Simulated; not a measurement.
**Optical response of a layer of SnO2 (model structure)**

Wanted: the polarisability per area and the absorbance of a SnO2 (model structure) sheet. The cell was made here by substitution or stacking, whether or not such a phase is known.

Calculated with an electronic-structure code; DFT, PBE, plane-wave PAW, default files, scalar-relativistic, independent-particle optical response without local fields.

## (1) The structure

The cell holds 3 atoms: 1 Sn and 2 O. Cell: a = 2.936 Å, b = 2.936 Å, c = 28.469 Å, α = 90.0°, β = 90.0°, γ = 120.0°. All S replaced by O in a single layer of SnS2. Vacuum lies along c. The height across the vacuum is the one that the program set for its solve, not the one typed.

Structure file:

```cif
data_structure
_symmetry_space_group_name_H-M 'P 1'
_symmetry_Int_Tables_number 1
_cell_length_a 2.9365
_cell_length_b 2.9365
_cell_length_c 28.4686
_cell_angle_alpha 90.000
_cell_angle_beta 90.000
_cell_angle_gamma 120.000
_cell_volume 212.59
loop_
_atom_site_label
_atom_site_type_symbol
_atom_site_fract_x
_atom_site_fract_y
_atom_site_fract_z
_atom_site_occupancy
Sn1 Sn 0.00000 0.00000 0.33233 1
O2 O 0.66667 0.33333 0.37333 1
O3 O 0.33333 0.66667 0.29133 1
```

## (2) Relaxation

Spectra hang on bond lengths, so the cell is first brought to its minimum.

This step: DFT, PBE, plane-wave PAW, default files, scalar-relativistic, relaxation.

File input.yaml:

```yaml
crystal:
  lattice:
    - [2.9364645, 0.0, 0.0]
    - [-1.46823225, 2.54305285, 0.0]
    - [0.0, 0.0, 18.92206428]
  atoms:
    - { symbol: Sn, position: [0.0, 0.0, 0.49999265] }
    - { symbol: O, position: [0.66666667, 0.33333333, 0.56168202] }
    - { symbol: O, position: [0.33333333, 0.66666667, 0.43831798] }
  periodic: [true, true, false]
kpoints:
  mp_grid: { grid: [10, 10, 1] }
scf:
  occupations: { method: fermi_dirac, width: 0.05 }
hamiltonian:
  xc: pbe
  pseudopotentials: { kind: paw }
output:
  forces: true
  stress: true
relax:
  f_tol: 0.02
  max_steps: 50
  cell: {}
```

Started as:

```sh
$ dft run input.yaml --threads 4 --pin off --max-ram 8192MiB --backend cpu --events-out ev --progress --plain --runs-dir out
```

Numbers of over 12 decimals in the logs are rounded to 6 here.

What it wrote:

```text
Warning: crystal.periodic: the lattice vector that does not repeat stood 0.000° off the slab's normal, 18.922 Å along it as the deck builds it. The run solves the slab on a vector along the normal, 28.469 Å long, with every atom where it was (on the deck's vector they left 16.59 Å outside them, and the widest stretch free of ions among them is 1.17 Å). A fractional position that the run reports is one of the run's ce [...]
Warning: the atoms were moved onto the symmetric positions of the space group found under crystal.symmetry.tolerance 1.0e-5 (fractional; no operation is sought that the atoms, as they stand in a round, miss by more than twice it, and no atom is moved by as much as it), and the run uses the moved positions. Before a round's move an operation carried an atom to 1.85e-4 Å from where it should land, the largest such dist [...]
crystal.periodic: the lattice vector that does not repeat stood 0.000° off the slab's normal, 18.922 Å along it as the deck builds it. The run solves the slab on a vector along the normal, 28.469 Å long, with every atom where it was (on the deck's vector they left 16.59 Å outside them, and the widest stretch free of ions among them is 1.17 Å). A fractional position that the run reports is one of the run's cell, which [...]
Engine: dft, x86_64-unknown-linux-gnu
Pseudopotentials: kind: paw
Pseudopotential: Sn, paw, valence charge 14, recommended cutoff 420 eV (normal), Sn.paw
Pseudopotential: O, paw, valence charge 6, recommended cutoff 420 eV (normal), O.paw
Functional definition: PBE
  parameter kappa = 0.804
  parameter beta = 0.066725
  exchange = pbe_x(kappa = kappa, mu = beta*pi^2/3)
  correlation = pbe_c(beta = beta)
Crystal: 3 atoms, lattice volume = 212.592 Å³
Basis set: ecut = 420 eV, 4115 PW (Γ), exchange–correlation on 40×40×384 points (8 copies of the dense FFT grid, shifted against one another)
Bands: 17, of which v1, the nominal top of the filled ones, is band 13 counted from 1 (12 counted from 0)
Symmetry: 12 space group operations
Space group: P-3m1 (ITA 164), of the structure as read, at distance tolerance 6.0e-5 Å
k-points: 14 of 100
Non-local potential: Sn, projectors of the file, l = 0: 2, l = 1: 2, l = 2: 2, l = 3: 2
Non-local potential: O, projectors of the file, l = 0: 2, l = 1: 2, l = 2: 1
PAW form: soft (Blöchl's): semilocal exchange-correlation on the pseudo side does not see the compensation charge
PAW one-centre angular grid: Sn, 590 points (default); XC on 64 Gauss nodes
PAW one-centre angular grid: O, 110 points (default); XC on 64 Gauss nodes
Initial density: superposition of atomic densities (neutral atoms: chi_scale 0, normalization atom), corrected by the library's trained network
Initial wavefunctions: pseudopotential atomic-orbital guess
Functional: x = pbe(κ = 0.804, μ = 0.219515), c = pbe(β = 0.066725)
SCF iter   1: F=—  HF=-7157.610918 eV  |F-HF|=—  |Δ(HF+E_count)|=         —  Δρ=2.24e-3  dr2=7.36e-3  ethr=1.77e-3  ⟨swp⟩=14.7  Hψ=2428  notcnv=0
preconditioner: auto → none  [insulator: Δε(μ)=3.708 eV  Ē_g=20.155 eV  σ=0.050 eV  W_gap=1.00  n_scr=16 (ndim 8)  ℏωp=13.0 eV  f_vac=0.814  D(μ)=0.00/eV (n_scr^D=0)  ε∞_Penn≈1.4]
SCF iter   2: F=—  HF=-7157.610204 eV  |F-HF|=—  |Δ(HF+E_count)|=   7.13e-4  Δρ=1.27e-3  dr2=2.12e-3  ethr=2.83e-5  ⟨swp⟩=4.1  Hψ=877  notcnv=0
SCF iter   3: F=—  HF=-7157.609798 eV  |F-HF|=—  |Δ(HF+E_count)|=   4.06e-4  Δρ=4.91e-4  dr2=2.60e-4  ethr=8.17e-6  ⟨swp⟩=3.6  Hψ=505  notcnv=0
SCF iter   4: F=—  HF=-7157.609986 eV  |F-HF|=—  |Δ(HF+E_count)|=   1.88e-4  Δρ=1.28e-4  dr2=2.17e-5  ethr=9.99e-7  ⟨swp⟩=3.4  Hψ=570  notcnv=0
SCF iter   5: F=—  HF=-7157.610077 eV  |F-HF|=—  |Δ(HF+E_count)|=   9.10e-5  Δρ=4.37e-5  dr2=2.69e-6  ethr=8.36e-8  ⟨swp⟩=3.9  Hψ=645  notcnv=0
SCF iter   6: F=—  HF=-7157.610090 eV  |F-HF|=—  |Δ(HF+E_count)|=   1.29e-5  Δρ=8.60e-6  dr2=1.26e-7  ethr=1.03e-8  ⟨swp⟩=3.1  Hψ=621  notcnv=0
SCF iter   7: F=-7157.610090 eV  HF=-7157.610090 eV  |F-HF|=1.48e-8  |Δ(HF+E_count)|=   4.69e-8  Δρ=3.32e-6  dr2=2.60e-8  ethr=3.85e-10  ⟨swp⟩=7.8  Hψ=1260  notcnv=0
SCF 1 converged in 7 iterations: F = -7157.610090 eV  dr2 = 2.60e-8
  greatest PAW one-centre occupation: 0.997 electrons in one spin orbital (limit 2), on the Sn atom at site 0 (counted from 0), in its partial waves of l = 2
relax step   1: F+E_penalty+E_count = -7157.61008996 eV  Δ(F+E_penalty+E_count) = +0.000e0 eV  max|allowed force component| = 2.825e-1 eV/Å  Δτ_max = 0.0000 Å  P = +20.596 N/m  Ω = 212.592 Å³  fix = [c, alpha, beta]  reactions: c +0.000 N/m  (7 SCF iters, dr2 threshold 1.00e-7 eV, accepted)
Crystal: 3 atoms, lattice volume = 233.875 Å³
Basis set: ecut = 420 eV, 4523 PW (Γ), exchange–correlation on 40×40×384 points (8 copies of the dense FFT grid, shifted against one another)
Initial density: handed on by an earlier stage of this run
Initial wavefunctions: those handed on with the density
iter 1 solved again at ethr=3.36e-4 eV; its pass at ethr=3.10e-3 eV (dr2=8.74e-2 eV) is discarded
SCF iter   1: F=—  HF=-7158.305484 eV  |F-HF|=—  |Δ(HF+E_count)|=         —  Δρ=5.76e-3  dr2=8.81e-2  ethr=3.36e-4  ⟨swp⟩=2.5  Hψ=2343  notcnv=0
preconditioner: auto → none  [insulator: Δε(μ)=3.309 eV  Ē_g=19.793 eV  σ=0.050 eV  W_gap=1.00  n_scr=16 (ndim 8)  ℏωp=12.4 eV  f_vac=0.820  D(μ)=0.00/eV (n_scr^D=0)  ε∞_Penn≈1.4]
SCF iter   2: F=—  HF=-7158.279016 eV  |F-HF|=—  |Δ(HF+E_count)|=   2.65e-2  Δρ=2.90e-3  dr2=9.57e-3  ethr=3.36e-4  ⟨swp⟩=3.1  Hψ=454  notcnv=0
SCF iter   3: F=—  HF=-7158.277786 eV  |F-HF|=—  |Δ(HF+E_count)|=   1.23e-3  Δρ=1.12e-3  dr2=2.18e-3  ethr=3.68e-5  ⟨swp⟩=3.1  Hψ=567  notcnv=0
SCF iter   4: F=—  HF=-7158.277447 eV  |F-HF|=—  |Δ(HF+E_count)|=   3.39e-4  Δρ=4.72e-4  dr2=1.62e-4  ethr=8.40e-6  ⟨swp⟩=3.2  Hψ=458  notcnv=0
SCF iter   5: F=—  HF=-7158.277528 eV  |F-HF|=—  |Δ(HF+E_count)|=   8.15e-5  Δρ=8.19e-5  dr2=1.05e-5  ethr=6.24e-7  ⟨swp⟩=3.9  Hψ=544  notcnv=0
SCF iter   6: F=—  HF=-7158.277528 eV  |F-HF|=—  |Δ(HF+E_count)|=   8.96e-7  Δρ=2.55e-5  dr2=7.27e-7  ethr=4.04e-8  ⟨swp⟩=3.6  Hψ=559  notcnv=0
SCF iter   7: F=-7158.277528 eV  HF=-7158.277528 eV  |F-HF|=5.67e-8  |Δ(HF+E_count)|=   4.04e-7  Δρ=7.14e-6  dr2=7.88e-8  ethr=1.15e-9  ⟨swp⟩=8.1  Hψ=1261  notcnv=0
SCF 2 converged in 7 iterations: F = -7158.277528 eV  dr2 = 7.88e-8
  greatest PAW one-centre occupation: 0.996 electrons in one spin orbital (limit 2), on the Sn atom at site 0 (counted from 0), in its partial waves of l = 2
relax step   2: F+E_penalty+E_count = -7158.27752791 eV  Δ(F+E_penalty+E_count) = -6.674e-1 eV  max|allowed force component| = 2.801e-2 eV/Å  Δτ_max = 0.0855 Å  P = +8.344 N/m  Ω = 233.875 Å³  energy of the carried Pulay correction = -1.828e-2 eV  fix = [c, alpha, beta]  reactions: c +0.000 N/m  (7 SCF iters, dr2 threshold 3.00e-7 eV, accepted)
Crystal: 3 atoms, lattice volume = 249.314 Å³
Basis set: ecut = 420 eV, 4907 PW (Γ), exchange–correlation on 40×40×384 points (8 copies of the dense FFT grid, shifted against one another)
iter 1 solved again at ethr=1.75e-4 eV; its pass at ethr=3.10e-3 eV (dr2=4.55e-2 eV) is discarded
SCF iter   1: F=—  HF=-7158.436935 eV  |F-HF|=—  |Δ(HF+E_count)|=         —  Δρ=4.12e-3  dr2=4.56e-2  ethr=1.75e-4  ⟨swp⟩=3.1  Hψ=2304  notcnv=0
preconditioner: auto → none  [insulator: Δε(μ)=2.825 eV  Ē_g=19.412 eV  σ=0.050 eV  W_gap=1.00  n_scr=16 (ndim 8)  ℏωp=12.0 eV  f_vac=0.822  D(μ)=0.00/eV (n_scr^D=0)  ε∞_Penn≈1.4]
SCF iter   2: F=—  HF=-7158.424810 eV  |F-HF|=—  |Δ(HF+E_count)|=   1.21e-2  Δρ=2.22e-3  dr2=6.12e-3  ethr=1.75e-4  ⟨swp⟩=2.9  Hψ=433  notcnv=0  defer=1
SCF iter   3: F=—  HF=-7158.423824 eV  |F-HF|=—  |Δ(HF+E_count)|=   9.86e-4  Δρ=8.10e-4  dr2=9.82e-4  ethr=2.36e-5  ⟨swp⟩=2.8  Hψ=514  notcnv=0
SCF iter   4: F=—  HF=-7158.423759 eV  |F-HF|=—  |Δ(HF+E_count)|=   6.47e-5  Δρ=3.78e-4  dr2=1.81e-4  ethr=3.78e-6  ⟨swp⟩=3.0  Hψ=400  notcnv=0
SCF iter   5: F=—  HF=-7158.423853 eV  |F-HF|=—  |Δ(HF+E_count)|=   9.33e-5  Δρ=9.24e-5  dr2=1.29e-5  ethr=6.96e-7  ⟨swp⟩=3.3  Hψ=478  notcnv=0
SCF iter   6: F=—  HF=-7158.423854 eV  |F-HF|=—  |Δ(HF+E_count)|=   1.06e-6  Δρ=1.89e-5  dr2=4.87e-7  ethr=4.98e-8  ⟨swp⟩=3.1  Hψ=531  notcnv=0
SCF iter   7: F=-7158.423854 eV  HF=-7158.423854 eV  |F-HF|=2.47e-8  |Δ(HF+E_count)|=   1.75e-7  Δρ=4.17e-6  dr2=2.46e-8  ethr=1.15e-9  ⟨swp⟩=7.6  Hψ=1227  notcnv=0
SCF 3 converged in 7 iterations: F = -7158.423854 eV  dr2 = 2.46e-8
relax step   3: F+E_penalty+E_count = -7158.42385386 eV  Δ(F+E_penalty+E_count) = -1.463e-1 eV  max|allowed force component| = 6.443e-2 eV/Å  Δτ_max = 0.0537 Å  P = +1.388 N/m  Ω = 249.314 Å³  energy of the carried Pulay correction = -3.049e-2 eV  fix = [c, alpha, beta]  reactions: c +0.000 N/m  (7 SCF iters, dr2 threshold 3.00e-7 eV, accepted)
[...]
relax step   4: F+E_penalty+E_count = -7158.42590184 eV  Δ(F+E_penalty+E_count) = -2.048e-3 eV  max|allowed force component| = 2.612e-2 eV/Å  Δτ_max = 0.0053 Å  P = +0.161 N/m  Ω = 252.035 Å³  energy of the carried Pulay correction = -3.256e-2 eV  fix = [c, alpha, beta]  reactions: c +0.000 N/m  (6 SCF iters, dr2 threshold 3.00e-7 eV, accepted)
[...]
relax step   5: F+E_penalty+E_count = -7158.42579625 eV  Δ(F+E_penalty+E_count) = +1.056e-4 eV  max|allowed force component| = 5.008e-3 eV/Å  Δτ_max = 0.0008 Å  P = +0.010 N/m  Ω = 252.267 Å³  energy of the carried Pulay correction = -3.273e-2 eV  fix = [c, alpha, beta]  reactions: c +0.000 N/m  (4 SCF iters, dr2 threshold 4.27e-8 eV, accepted)
[...]
relax step   6: F+E_penalty+E_count = -7158.51393464 eV  Δ(F+E_penalty+E_count) = -8.814e-2 eV  max|allowed force component| = 1.554e-2 eV/Å  Δτ_max = 0.0000 Å  P = +1.555 N/m  Ω = 252.267 Å³  fix = [c, alpha, beta]  reactions: c +0.000 N/m  stress off target by 1.55e0 N/m on what of the cell is left free  SCF on the basis re-selected at this cell (its energy is not comparable with the rows above)  (8 SCF iters)
[...]
relax step   7: F+E_penalty+E_count = -7158.51802222 eV  Δ(F+E_penalty+E_count) = -4.088e-3 eV  max|allowed force component| = 3.795e-4 eV/Å  Δτ_max = 0.0094 Å  P = +0.264 N/m  Ω = 255.960 Å³  energy of the carried Pulay correction = -3.071e-3 eV  fix = [c, alpha, beta]  reactions: c +0.000 N/m  (5 SCF iters, dr2 threshold 3.00e-7 eV, accepted)
[...]
relax step   8: F+E_penalty+E_count = -7158.51756007 eV  Δ(F+E_penalty+E_count) = +4.621e-4 eV  max|allowed force component| = 2.233e-4 eV/Å  Δτ_max = 0.0022 Å  P = +0.007 N/m  Ω = 256.747 Å³  energy of the carried Pulay correction = -3.767e-3 eV  fix = [c, alpha, beta]  reactions: c +0.000 N/m  (5 SCF iters, dr2 threshold 1.15e-7 eV, accepted)
iter 1 solved again at ethr=1.16e-7 eV; its pass at ethr=3.10e-3 eV (dr2=3.01e-5 eV) is discarded
SCF iter   1: F=—  HF=-7158.520878 eV  |F-HF|=—  |Δ(HF+E_count)|=         —  Δρ=7.85e-5  dr2=1.76e-6  ethr=1.16e-7  ⟨swp⟩=6.5  Hψ=3354  notcnv=0
preconditioner: auto → none  [insulator: Δε(μ)=2.626 eV  Ē_g=19.164 eV  σ=0.050 eV  W_gap=1.00  n_scr=16 (ndim 8)  ℏωp=11.8 eV  f_vac=0.821  D(μ)=0.00/eV (n_scr^D=0)  ε∞_Penn≈1.4]
SCF iter   2: F=—  HF=-7158.521243 eV  |F-HF|=—  |Δ(HF+E_count)|=   3.65e-4  Δρ=3.73e-5  dr2=6.05e-7  ethr=6.76e-9  ⟨swp⟩=3.4  Hψ=502  notcnv=0
SCF iter   3: F=—  HF=-7158.521405 eV  |F-HF|=—  |Δ(HF+E_count)|=   1.63e-4  Δρ=1.70e-5  dr2=1.54e-7  ethr=2.33e-9  ⟨swp⟩=3.0  Hψ=473  notcnv=0
SCF iter   4: F=—  HF=-7158.521466 eV  |F-HF|=—  |Δ(HF+E_count)|=   6.11e-5  Δρ=1.61e-6  dr2=1.45e-9  ethr=5.91e-10  ⟨swp⟩=3.5  Hψ=564  notcnv=0
SCF iter   5: F=—  HF=-7158.521468 eV  |F-HF|=—  |Δ(HF+E_count)|=   1.55e-6  Δρ=2.74e-7  dr2=6.85e-11  ethr=5.58e-12  ⟨swp⟩=3.4  Hψ=548  notcnv=0
SCF iter   6: F=-7158.521468 eV  HF=-7158.521468 eV  |F-HF|=6.11e-10  |Δ(HF+E_count)|=   4.61e-8  Δρ=5.60e-8  dr2=6.57e-12  ethr=1.00e-12  ⟨swp⟩=11.1  Hψ=1725  notcnv=0
SCF 9 converged in 6 iterations: F = -7158.521468 eV  dr2 = 6.57e-12
relax step   9: F+E_penalty+E_count = -7158.52146783 eV  Δ(F+E_penalty+E_count) = -3.908e-3 eV  max|allowed force component| = 2.344e-4 eV/Å  Δτ_max = 0.0000 Å  P = +0.026 N/m  Ω = 256.747 Å³  fix = [c, alpha, beta]  reactions: c +0.000 N/m  stress off target by 2.63e-2 N/m on what of the cell is left free  SCF on the basis re-selected at this cell (its energy is not comparable with the rows above)  (6 SCF iters)
basis re-selected at this cell: Δ(F+E_penalty+E_count) = -3.908e-3 eV, ΔP = +0.019 N/m vs the last step (what re-selecting the basis moved, of the pressure what is left beyond the Pulay correction that the steps carried, after the strain that the cell walked since its last selection, with what the two solves' SCF thresholds leave and, on support functions, any second-order correction that the steps lacked; it is no m [...]
SCF converged after 6 iterations
Free energy (F): -7158.521468 eV
Harris-Foulkes:  -7158.521468 eV  (|F-HF|=6.11e-10)
Internal energy: -7158.521468 eV  (E = F + TS)
E sigma→0 (E₀):  -7158.521468 eV
Fermi energy:    -6.931129 eV
--- Per-component energies (eV) ---
  E_band       = -503.934289
  E_kinetic    = 537.634615
  E_local      = -43116.768865  (includes V_loc(G=0)·N_el)
  E_nonlocal   = 66.362449
  E_hartree    = 21366.034981
  E_xc         = -526.977890
  E_vxc        = -281.120567  (∫ρ·V_xc dr)
  E_paw        = -4462.364021  (= ΣΔE_a)
  E_vpaw       = -442.116882  (= ΣTr[D̂ρ^β])
  E_aug_tail   = 0.004818  (compensation charges beyond the density's cutoff)
  E_ewald      = 18977.552445
  E_smearing   = -0.000000  (= −TS)
  E_closure    = 0.000000  (closes the sum)
  Σ components = -7158.521468   (vs F -7158.521468, Δ=0.00e0)
--- Forces (eV/Å), atoms counted from 1 ---
  atom   1  Sn     0.00000000     0.00000000     0.00000000
  atom   2  O      0.00000000    -0.00000000    -0.00023437
  atom   3  O      0.00000000     0.00000000     0.00023437
  max |Σ_I F_I| component: 1.85e-17 eV/Å
--- 2D stress c σ (N/m, compression-positive) ---
        0.026273       0.000000      -0.000000
       -0.000000       0.026273      -0.000000
       -0.000000      -0.000000       0.000000
  P = ½ c Tr σ = 0.0263 N/m
--- Relaxed structure (7 steps of the walk, 7 accepted, 2 SCFs on fresh bases) ---
  F+E_penalty+E_count = -7158.52146783 eV   max|allowed force component| = 2.344e-4 eV/Å   (the final SCF, on the basis selected at the relaxed cell)
  cell:  # Å, volume = 256.7472 Å³
    - [3.227041, 0, 0]
    - [-1.613520, 2.794699, 0]
    - [0, 0, 28.468605]
  atoms:
    - { symbol: Sn, position: [0, 0, 0.332331] }
    - { symbol: O, position: [0.666667, 0.333333, 0.367876] }
    - { symbol: O, position: [0.333333, 0.666667, 0.296785] }
```

It took 8.8 s on 4 threads of AMD EPYC 7B13 (Zen 3), shared host; peak memory 0.59 GiB; 27 s of CPU time.

With the open boundary the program solves in a cell lengthened to 28.5 Å along the normal; volumes below are of that cell.

The steps of the relaxation:

```csv
step,energy less that of the first step (eV),largest force component (eV/Å),volume (Å³)
1,0.0000,0.2825,212.59
2,-0.6674,0.0280,233.87
3,-0.8138,0.0644,249.31
4,-0.8158,0.0261,252.03
5,-0.8157,0.0050,252.27
6*,-0.9038,0.0155,252.27
7,-0.9079,0.0004,255.96
8,-0.9075,0.0002,256.75
9*,-0.9114,0.0002,256.75
```

Relaxation steps marked * repeat the geometry before them on a plane-wave basis chosen anew for their cell, so energy and pressure can jump there.

Forces are held to the 12 operations that the run works with; a distortion that breaks them can't arise in this run.

```csv
cell as run,before,after,change
a (Å),2.936,3.227,+9.9 %
b (Å),2.936,3.227,+9.9 %
```

The atoms that moved most (Å, along periodic axes as changes of fractional coordinates times the final cell, across vacuum about the mean position):

```csv
atom,dx,dy,dz,length
O2,0.000,0.000,-0.155,0.155
O3,0.000,0.000,0.155,0.155
```

The relaxed structure:

```cif
data_structure
_symmetry_space_group_name_H-M 'P 1'
_symmetry_Int_Tables_number 1
_cell_length_a 3.2270
_cell_length_b 3.2270
_cell_length_c 28.4686
_cell_angle_alpha 90.000
_cell_angle_beta 90.000
_cell_angle_gamma 120.000
_cell_volume 256.75
loop_
_atom_site_label
_atom_site_type_symbol
_atom_site_fract_x
_atom_site_fract_y
_atom_site_fract_z
_atom_site_occupancy
Sn1 Sn 0.00000 0.00000 0.33233 1
O2 O 0.66667 0.33333 0.36788 1
O3 O 0.33333 0.66667 0.29679 1
```

The relaxation ends with a largest force component of 2.3e-4 eV/Å.

[end of part 1 of 2]

[Logs are printed without paths, hosts, clocks, repeated set-up lines and the standing remarks that a program may print on its own settings, such as how far it seeks lower states.]

[Hosts, paths, dates, database ids (printed as entryN), source tags and the programs' standing remarks are cut or masked in the printed files.]
